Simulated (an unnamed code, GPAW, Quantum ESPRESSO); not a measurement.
# Angle-resolved view of bilayer T-SnO2, part 2 of 3

How far below the vacuum do the levels of bilayer T-SnO2 lie, and where along the normal do they sit? Spin–orbit coupling is left out of the bands unless a step names it.

unnamed code, Quantum ESPRESSO 7.5 and GPAW 26.7.0; DFT, LDA, plane-wave PAW, default files, scalar-relativistic (the session's first sound run).

So far, gap on the k-mesh (eV): step 2 (the crystal that the slab is cut from) 1.77.

### Step 4. Bands by layer (continued)

The intensity has structure finer than the step of the table below, so its rows give means over 1 eV, whole bins alone (the curve runs from -22.4 to 1.39 eV). Peaks (eV: height): O K -0.4: 99.2; O K, E along x -3.6: 50.6, -0.9: 80.0; O K, E along y -3.6: 50.6, -0.9: 80.0; O K, E along z -0.1: 191.

Shapes are the site's partial DOS without matrix elements, which overweights lines from ligand s bands. The intensity by emission energy less the core level's binding energy, zero at the valence-band maximum; means over each step; values in % of the unpolarised maximum:

```tsv
emission energy less the core level's binding energy (eV)	O K	O K, E along x	O K, E along y	O K, E along z
-21	0.490	0.442	0.442	0.587
-20	0.909	0.889	0.889	0.949
-19	0.666	0.667	0.667	0.663
-18	0.464	0.387	0.387	0.617
-17	0.493	0.369	0.369	0.742
-16	0.412	0.361	0.361	0.514
-15	0.371	0.390	0.390	0.334
-14	0.266	0.289	0.289	0.219
-13	0.243	0.270	0.270	0.189
-12	0.279	0.318	0.318	0.202
-11	0.359	0.418	0.418	0.240
-10	0.510	0.609	0.609	0.311
-9	0.850	1.05	1.05	0.452
-8	2.15	2.80	2.80	0.858
-7	9.77	13.3	13.3	2.77
-6	11.5	15.2	15.2	4.30
-5	17.3	19.4	19.4	13.2
-4	37.6	41.8	41.8	29.2
-3	37.0	43.5	43.5	24.0
-2	41.1	44.3	44.3	34.8
-1	73.4	69.1	69.1	82.2
0	60.1	30.4	30.4	120
```

Window up to 9.4 eV. Shell moments, by row:

```tsv
element	shell	occupied states an atom	centre of occupied part (eV)	rms width of occupied part (eV)	centre up to the window's top (eV)	rms width up to the window's top (eV)
O	2s	1.754	-15.26	4.034	-13.23	7.438
O	2p	4.998	-2.474	2.684	-1.59	3.658
Sn	5s	0.9278	-8.535	4.892	-1.374	7.717
Sn	5p	1.429	-8.705	6.711	0.7104	9.329
Sn	4d	9.994	-19.43	1.83	-19.42	1.898
```

The spectra weight each projected shell by its atomic cross section (Dirac–Hartree–Slater) and angular factor, for unpolarised light with the analyser at 54.7° from the beam. Broadening, on top of any smearing of the DOS itself: a Gaussian of 0.45 eV and a Lorentzian of 0.05 eV plus 0.08 times the binding energy (full widths), Fermi edge at 300 K. Each atom is damped by exp[−depth/(λ cos θ)], θ = 30° from the normal, λ from the universal curve. Curves are cut 10 eV under the photon energy, above any shell that the free atom's threshold puts out of reach, or at the lower edge of the window: 11.2 eV at 21.2 eV, 22.4 eV at 100 eV, 22.4 eV at 250 eV, 22.4 eV at 1486.7 eV and 22.4 eV at 8047.8 eV. Dipole terms alone, which is rough above 3 keV; no background, satellites or final-state effects.

How the area divides among the shells (%):

```tsv
shell	21.2 eV	100 eV	250 eV	1486.7 eV	8047.8 eV
O 2s	0.0	15.9	17.5	8.0	11.3
O 2p	98.0	50.1	19.5	1.6	0.4
Sn 5s	0.0	0.5	0.8	1.4	9.8
Sn 5p	2.0	0.3	0.6	1.3	5.0
Sn 4d	0.0	33.2	61.6	87.8	73.5
```

Cross sections used, in Mb an electron:

```tsv
shell	21.2 eV	100 eV	250 eV	1486.7 eV	8047.8 eV
O 2s	-	0.26	0.059	9.4e-4	7.3e-6
O 2p	2.7	0.29	0.023	6.3e-5	9.4e-8
Sn 5s	0.0091	0.032	0.010	6.1e-4	2.4e-5
Sn 5p	0.64	0.012	0.0049	3.7e-4	7.9e-6
Sn 4d	-	0.20	0.074	0.0037	1.7e-5
```

Regions along c: top from 12.2 to 17.8 Å, middle from 9.3 to 12.2 Å.

States with weight above 0.08 nearest the zero at K of the zone, within the window kept, -6.9 to 4.9 eV (levels that the program groups as degenerate share a row):

```tsv
E (eV)	weight, total	weight, top	weight, middle
-4.37	1.00	0.21	0.63
-4.00	2.00	0.76	0.52
-3.64	1.00	0.27	0.52
-2.82	2.00	0.65	0.74
-0.44	1.00	0.40	0.20
-0.35	2.00	0.53	1.08
-0.08	1.00	0.36	0.29
```

States with weight above 0.08 nearest the zero at Γ of the zone, within the window kept, -6.9 to 4.9 eV (levels that the program groups as degenerate share a row):

```tsv
E (eV)	weight, total	weight, top	weight, middle
-3.85	1.00	0.29	0.47
-3.47	1.00	0.33	0.37
-1.81	2.00	0.33	1.45
-1.59	1.00	0.36	0.34
-1.47	2.00	0.58	0.92
-1.13	2.00	0.87	0.28
-1.04	2.00	0.63	0.79
-0.36	1.00	0.37	0.30
2.06	1.00	0.38	0.28
3.38	1.00	0.35	0.37
```

States with weight above 0.08 nearest the zero at M of the zone, within the window kept, -6.9 to 4.9 eV (levels that the program groups as degenerate share a row):

```tsv
E (eV)	weight, total	weight, top	weight, middle
-4.85	1.00	0.31	0.43
-4.31	1.00	0.34	0.36
-3.68	1.00	0.28	0.49
-3.32	1.00	0.33	0.37
-1.71	1.00	0.32	0.39
-0.99	1.00	0.23	0.62
-0.80	1.00	0.33	0.36
-0.74	1.00	0.44	0.15
-0.41	1.00	0.28	0.46
-0.03	1.00	0.34	0.36
```

The largest force component on a free atom is 0.107 eV/Å. The relaxation held a dispersion term that this run leaves out, so the two needn't agree; the term doesn't enter the levels.

### Step 5. The same cell in Quantum ESPRESSO

This step: DFT, LDA, plane waves, ultrasoft GBRV pseudopotentials, scalar-relativistic (Quantum ESPRESSO 7.5).

The main run's cell is run in Quantum ESPRESSO, with other potentials, to see which digits hang on the program.

The input, scf.in:

```
&control
  calculation = 'scf'
  prefix = 'pes'
  outdir = './tmp'
  pseudo_dir = './pp'
  tprnfor = .true.
/
&system
  ibrav = 0
  nat = 6
  ntyp = 2
  ecutwfc = 40.0
  ecutrho = 200.0
  occupations = 'smearing'
  nbnd = 34
  smearing = 'fd'
  degauss = 0.00147
/
&electrons
  conv_thr = 3.6e-08
  mixing_beta = 0.3
  electron_maxstep = 120
  mixing_mode = 'local-TF'
/
ATOMIC_SPECIES
O 15.9990 o_lda_v1.2.uspp.F.UPF
Sn 118.7100 sn_lda_v1.4.uspp.F.UPF
CELL_PARAMETERS angstrom
 3.234186150 0.000000000 0.000000000
 -1.617093075 2.800887367 0.000000000
 0.000000000 0.000000000 21.831339259
ATOMIC_POSITIONS crystal
O 0.666666667 0.333333333 0.631332155
Sn 0.000000000 1.000000000 0.587400981
O 0.333333333 0.666666667 0.544709924
O 0.000000000 -0.000000000 0.455290076
Sn 0.333333333 0.666666667 0.412599019
O 0.666666667 0.333333333 0.368667845
K_POINTS automatic
12 12 1 0 0 0
```

Command:

```bash
$ OMP_NUM_THREADS=1 mpirun -n 4 pw.x -nk 4 -in scf.in > scf.out
```

This step gave:

```
free energy       : -6081.8630 eV
Fermi energy      : -1.292 eV
gap on the k-mesh : 2.061 eV
```

### Step 6. Quantum ESPRESSO: planar potential

pp.x writes the bare plus Hartree potential and average.x takes its planar mean, whose flat part in the vacuum is the vacuum level.

The input, pp.in:

```
&inputpp
  prefix = 'pes'
  outdir = './tmp'
  filplot = 'v.dat'
  plot_num = 11
/
```

The input, average.in:

```
1
v.dat
1.0
400
3
3.779
```

Command:

```bash
$ OMP_NUM_THREADS=1 pp.x -in pp.in > pp.out
$ OMP_NUM_THREADS=1 average.x < average.in > average.out
```

This step gave:

```
ionisation potential, upper face                                    : 8.346 eV
upper vacuum level less the lowest empty level (Kohn–Sham affinity) : 6.285 eV
ionisation potential, lower face                                    : 8.346 eV
```

From the valence-band maximum. The planar mean, electrostatic potential by z:

```tsv
z (Å)	planar mean, electrostatic potential (eV)
0	8.35
1	8.35
2	8.35
3	8.35
4	8.35
5	8.34
6	8.33
7	7.73
8	-6.33
9	-15.5
10	-6.60
11	6.52
12	-9.17
13	-14.7
14	-2.73
15	8.01
16	8.34
17	8.35
18	8.35
19	8.35
20	8.35
21	8.35
```

### Step 7. Projected DOS and spectra

projwfc.x splits the states by atom and shell, which the spectra need, since each shell has its own cross section.

The input, projwfc.in:

```
&projwfc
  prefix = 'pes'
  outdir = './tmp'
  filpdos = 'pes'
  ngauss = 0
  degauss = 0.00882
  DeltaE = 0.05
  Emin = -31.29
  Emax = 10.71
/
```

Command:

```bash
$ OMP_NUM_THREADS=1 mpirun -n 4 projwfc.x -in projwfc.in > projwfc.out
```

Numbers from this step:

```
gap from the DOS mesh                          : 2.061 eV
share of occupied states in no projected shell : 0.004 of the occupied states in the window
```

Simulated valence spectra by photon energy, shown to 13 eV, since a deeper line would dwarf them at some energies; the 100 % can be that line's tail at the edge; this run's widths, added to any smearing of the DOS itself: Gaussian 0.2 eV, Lorentzian 0.05 eV plus 0.03 an eV of depth. Intensity against binding energy, zero at the valence-band maximum; values in % of the maximum within 13 eV:

```tsv
binding energy (eV)	21.2 eV	60 eV	400 eV	1486.7 eV	9251.7 eV
-1	0.809	1.12	1.56	3.26	0.867
0	72.2	71.0	71.8	63.0	9.53
1	76.6	77.9	80.9	83.9	16.0
2	43.0	42.5	47.8	60.3	23.5
3	35.0	34.4	42.0	63.8	31.1
4	36.5	36.3	50.4	89.3	53.6
5	11.0	11.6	18.9	41.0	35.1
6	10.5	11.8	21.5	55.4	64.9
7	12.8	14.0	24.0	66.5	88.8
8	0.679	1.73	3.48	10.5	5.40
9	0.272	1.53	3.31	10.3	3.31
10	0.161	1.72	3.88	12.2	3.30
11	0.110	2.11	4.93	15.6	3.93
12	-	2.77	6.78	21.2	5.28
```

Maxima picked by a test of local sharpness, so broad peaks and shoulders can be missing; peaks within 0.45 eV of a curve's cut are left out. Valence peaks, by row, the first 40 of 56 rows:

```tsv
photon energy (eV)	binding energy (eV)	height (% of the maximum within 13 eV)	main shell	its share (%)
21.2	6.524	14.75	O 2p	99.43
21.2	3.674	47.2	O 2p	95.3
21.2	2.324	35.22	O 2p	97.04
21.2	1.974	44.52	O 2p	97.84
21.2	1.574	38.43	O 2p	98.13
21.2	0.4739	100	O 2p	99.92
21.2	0.1239	87.01	O 2p	99.89
60	19.62	862.3	Sn 4d	99.69
60	14.97	49.12	Sn 4d	71.08
60	6.524	16.24	O 2p	85.89
60	3.674	46.36	O 2p	92.47
60	2.324	34.95	O 2p	93.91
60	1.974	44.03	O 2p	95.02
60	1.574	38.79	O 2p	94.66
60	0.8739	81.73	O 2p	94.75
60	0.4739	100	O 2p	96.44
60	0.1239	85.83	O 2p	97.04
400	19.62	1716	Sn 4d	99.18
400	14.97	186.1	O 2s	61.63
400	6.524	28.93	O 2p	46.66
400	4.124	51.04	O 2p	62.48
400	3.674	60.4	O 2p	68.56
400	2.324	40.86	O 2p	77
400	1.974	49.4	O 2p	81.16
400	1.574	42.84	O 2p	80.99
400	0.8739	84.02	O 2p	87.73
400	0.4739	100	O 2p	91.96
400	0.1239	86.37	O 2p	92.64
1487	19.62	5898	Sn 4d	99.46
1487	14.97	503.3	O 2s	50.12
1487	6.824	74.2	Sn 5s	66.11
1487	6.524	77.85	Sn 5s	62.97
1487	5.274	40.96	Sn 5s	43.69
1487	4.524	82.36	Sn 5p	29.85
1487	4.174	92.16	Sn 5p	30.85
1487	3.674	100	Sn 5p	33.98
1487	2.374	57.03	O 2p	36.94
1487	1.974	61.9	O 2p	43.65
1487	1.574	52.87	O 2p	44.14
1487	0.9239	85.69	O 2p	57.58
```

Spectra as before, but with a recipe of its own (widths, and in some runs the light), which changes peak heights and what is resolved: Gaussian 0.2 eV, Lorentzian 0.05 eV plus 0.03 times the binding energy, unpolarised light, analyser at 45°, emission 0° from the normal, Fermi edge at 77 K; some photon energies differ too.

### Step 8. Quantum ESPRESSO: bands

The bands are solved at chosen points on the fixed potential, and their plane-wave coefficients give each state's share by layer.

bands.in, as its differences from scf.in of step 5:

```diff
@@ -1,3 +1,3 @@
 &control
-  calculation = 'scf'
+  calculation = 'bands'
   prefix = 'pes'
@@ -5,3 +5,3 @@
   pseudo_dir = './pp'
-  tprnfor = .true.
+  verbosity = 'high'
 /
@@ -23,2 +23,3 @@
   mixing_mode = 'local-TF'
+  diago_full_acc = .true.
 /
@@ -38,3 +39,12 @@
 O 0.666666667 0.333333333 0.368667845
-K_POINTS automatic
-12 12 1 0 0 0
+K_POINTS crystal
+48
+ 0.33333333 0.33333333 0.00000000 1
+ 0.31666667 0.31666667 0.00000000 1
+ 0.30000000 0.30000000 0.00000000 1
+ 0.28333333 0.28333333 0.00000000 1
+ 0.26666667 0.26666667 0.00000000 1
+ 0.25000000 0.25000000 0.00000000 1
+ ! [... 40 more points ...]
+ 0.36666667 0.26666667 0.00000000 1
+ 0.35000000 0.30000000 0.00000000 1
```

Command:

```bash
$ OMP_NUM_THREADS=1 mpirun -n 4 pw.x -nk 4 -in bands.in > bands.out
```

A(k,E), total over k along the path and E. Zero: valence-band maximum.

Ten even steps from '0' (0.0 eV⁻¹) to '9' (7.5 eV⁻¹), each cell a mean:
```
000000021000000012200000000000
000000012200000111000000000000
000000000112121010000000000000
000000000110000100000000000000
000000000001111000000000000000
000000000000100000000000000000
000000000000000000000000000000
000000000000000000000000000000
000112221000000000000111222100
876554433222222234564333333578
012210123457666655455667653310
000013566557985321100000011000
000232001367676632212222210100
023200222430002353200000002110
421022233200000113432100000124
222323311002220011233334433432
444321210341113310221211122124
122221012100000121001122233321
000000121000000002200011100000
000002210000000000210000000000
000122000000000000022210000000
012320000000000000001211222210
```
Columns: k along the path (Å⁻¹) from 0 to 3.06; rows upwards: E (eV) from -6.89 to 4.67.

Peaks of A(k,E) at the labelled points: for each region the eleven nearest the zero at most, each over 6 % of that point's highest, and the highest may be left out; weight and spread sum the levels within three half widths or 0.3 eV, so near peaks share levels. Peaks of the spectral function, the first 40 of 75 rows:

```tsv
point	weight on	E (eV)	A (1/eV)	weight near the peak	rms spread of levels (eV)
K	total	-4.37	6.478	1	0
K	total	-4.01	13	2	0
K	total	-3.65	6.681	1	0
K	total	-2.83	12.75	2	0
K	total	-0.35	14.28	4	0.135
K	total	-0.09	6.867	3	0.125
K	top	-4.37	1.432	0.214	0
K	top	-4.01	4.89	0.757	0
K	top	-3.65	1.883	0.278	0
K	top	-2.83	4.134	0.648	0
K	top	-0.43	3.292	0.946	0.048
K	top	-0.35	4.082	1.309	0.144
K	top	-0.09	2.458	0.909	0.13
K	middle	-4.37	4.053	0.641	0
K	middle	-4.01	3.561	0.536	0
K	middle	-3.65	3.401	0.519	0
K	middle	-2.83	4.844	0.759	0
K	middle	-0.35	7.189	1.576	0.114
K	middle	-0.09	2.106	1.367	0.109
Γ	total	-3.85	6.457	1	0
Γ	total	-3.47	6.441	1	0
Γ	total	-1.81	13.45	3	0.102
Γ	total	-1.59	8.919	5	0.156
Γ	total	-1.47	14.02	3	0.062
Γ	total	-1.13	16.47	4	0.042
Γ	total	-1.05	16.53	4	0.042
Γ	total	-0.37	6.345	1	0
Γ	total	2.05	6.173	1	0
Γ	total	3.37	6.373	1	0
Γ	top	-3.85	1.914	0.296	0
Γ	top	-3.47	2.091	0.325	0
Γ	top	-1.81	2.35	0.684	0.108
Γ	top	-1.59	2.932	1.267	0.142
Γ	top	-1.47	4.151	0.935	0.064
Γ	top	-1.13	6.712	1.498	0.042
Γ	top	-1.05	5.607	1.498	0.042
Γ	top	-0.37	2.394	0.378	0
Γ	top	2.05	2.254	0.365	0
Γ	top	3.37	2.359	0.37	0
Γ	middle	-3.85	2.996	0.465	0
```

Levels are drawn here with a half width of 0.05 eV, so heights of A(k,E) don't compare between steps with other widths.

### Step 9. GPAW, plane waves

This step: DFT, LDA, PAW datasets of GPAW, plane waves, scalar-relativistic (GPAW 26.7.0).

GPAW, with its own PAW datasets and plane waves, is a further check on the main run's cell.

The input, run.py:

```python
import json
import numpy as np
from ase import Atoms
from ase.parallel import paropen
from gpaw import GPAW, PW, FermiDirac, Mixer, MixerDif, setup_paths

atoms = Atoms(['O', 'Sn', 'O', 'O', 'Sn', 'O'],
              cell=[[3.234186, 0.0, 0.0], [-1.617093, 2.800887, 0.0], [0.0, 0.0, 21.831339]],
              scaled_positions=[[0.666667, 0.333333, 0.631332], [0.0, 1.0, 0.587401], [0.333333, 0.666667, 0.54471], [0.0, -0.0, 0.45529], [0.333333, 0.666667, 0.412599], [0.666667, 0.333333, 0.368668]],
              pbc=(True, True, True))
params = dict(mode=PW(500),
              xc='LDA',
              kpts={'size': (12, 12, 1), 'gamma': True},
              occupations=FermiDirac(0.02),
              nbands=-8,
              maxiter=200,
              txt='gs.txt',
              mixer=Mixer(0.05, 8, 80))
atoms.calc = calc = GPAW(**params)
atoms.get_potential_energy()
ef = calc.get_fermi_level()
nk, ns = len(calc.get_ibz_k_points()), calc.get_number_of_spins()
out = dict(free=atoms.get_potential_energy(force_consistent=True), ef=ef, nel=calc.get_number_of_electrons(), cell=atoms.cell[:], frac=atoms.get_scaled_positions(wrap=False),
           eig=[[calc.get_eigenvalues(k, s) for k in range(nk)] for s in range(ns)], forces=atoms.get_forces(apply_constraint=False))
out['v'] = calc.get_electrostatic_potential().mean(axis=(0, 1))
out['site_potential'] = calc.get_atomic_electrostatic_potentials()
dos = calc.dos(shift_fermi_level=False)
e = ef + np.arange(-30, 12, 0.05)
out['e'], out['dos'] = e - ef, dos.raw_dos(e, width=0.12)
kpts = [[0.333333, 0.333333, 0.0], [0.316667, 0.316667, 0.0], [0.3, 0.3, 0.0], [0.283333, 0.283333, 0.0], ..., [0.35, 0.3, 0.0]]  # list cut here
bands = calc.fixed_density(kpts=kpts, symmetry='off', txt='bands.txt', convergence={'bands': -2})
out['band_e'] = [[bands.get_eigenvalues(k, s) for k in range(len(kpts))] for s in range(ns)]
bands.write('bands.gpw', mode='all')
with paropen('out.json', 'w') as f:
    json.dump(out, f, default=lambda a: a.tolist())
```

Command:

```bash
$ OMP_NUM_THREADS=1 mpirun -n 4 gpaw python run.py > run.log
```

Numbers from this step:

```yaml
free_energy: -40.81 eV
fermi_energy: -2.527 eV
gap_on_the_k_mesh: 2.052 eV
ionisation_potential_upper_face: 8.344 eV
upper_vacuum_level_less_the_lowest_empty_level_kohn_sham_affinity: 6.292 eV
ionisation_potential_lower_face: 8.344 eV
```

(Part 2 of 3 ends here.)

[Logs are printed without paths, hosts, clocks, repeated set-up lines and the standing remarks that a program may print on its own settings, such as how far it seeks lower states.]

[Hosts, paths, dates, database ids (printed as entryN), source tags and the programs' standing remarks are cut or masked in the printed files.]

[Maps of the electrostatic potential energy from the unnamed code leave out the sawtooth potential of an applied field or a dipole correction, so their vacuum need not be flat; work functions include it.]
